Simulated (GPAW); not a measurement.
Entries from a set of simulations; values are calculated unless marked as measured.

**CsBr (Pm-3m): one start, several treatments of the self-energy**

It takes space group Pm-3m (No. 221, cubic). Conventional cell: a = 4.286 Å, b = 4.286 Å, c = 4.286 Å, α = 90.00°, β = 90.00°, γ = 90.00°. Nearest to Cs lie 8 Br at 3.71 Å. Br has 8 Cs at 3.71 Å nearest. Farther neighbours and most contacts between anions are not listed.

| Property | Result |
| --- | --- |
| method | DFT, LDA, plane waves, PAW (and 1 further level or step) |
| program | GPAW 26.7.0 |
| settings of one run | cutoff 450 eV, GPAW PAW setups 1.2.1 data release, 4×4×4 k-mesh, nbands 137 |
| cost | 3 runs, 2.7 min in all on 4 MPI ranks of Arm Neoverse V1, shared host (the runs of this entry) |
| notes | The database entry behind the starting cell differs from later determinations by our own check (0.1 to 0.3 % short, probably kX units). The cell and positions come from the Crystallography Open Database and are kept as given unless a step says otherwise. Limits: no spin-orbit coupling. Bands and cutoff are finite, so the gap is not at the basis limit. The miss can reach some tenths of an eV and take either sign; the mesh is an error of its own. |
| G0W0, Godby-Needs plasmon pole | 6.442 eV |
| G0W0 with rALDA vertex | 6.515 eV |
| known limits | not at the basis limit; no spin-orbit coupling |

G0W0 with rALDA vertex: +0.073 eV against G0W0, Godby-Needs plasmon pole, at other bands or cutoff, so not like for like. With the rALDA kernel as a vertex the gap is 6.23 eV (in the polarisability), 6.77 eV (in the self-energy) and 6.59 eV (in both), against 6.44 eV without.

[Runs of the session that timed out or met a known fault of the program may be left out.]

[Hosts, paths, dates, database ids (printed as entryN), source tags and the programs' standing remarks are cut or masked in the printed files.]
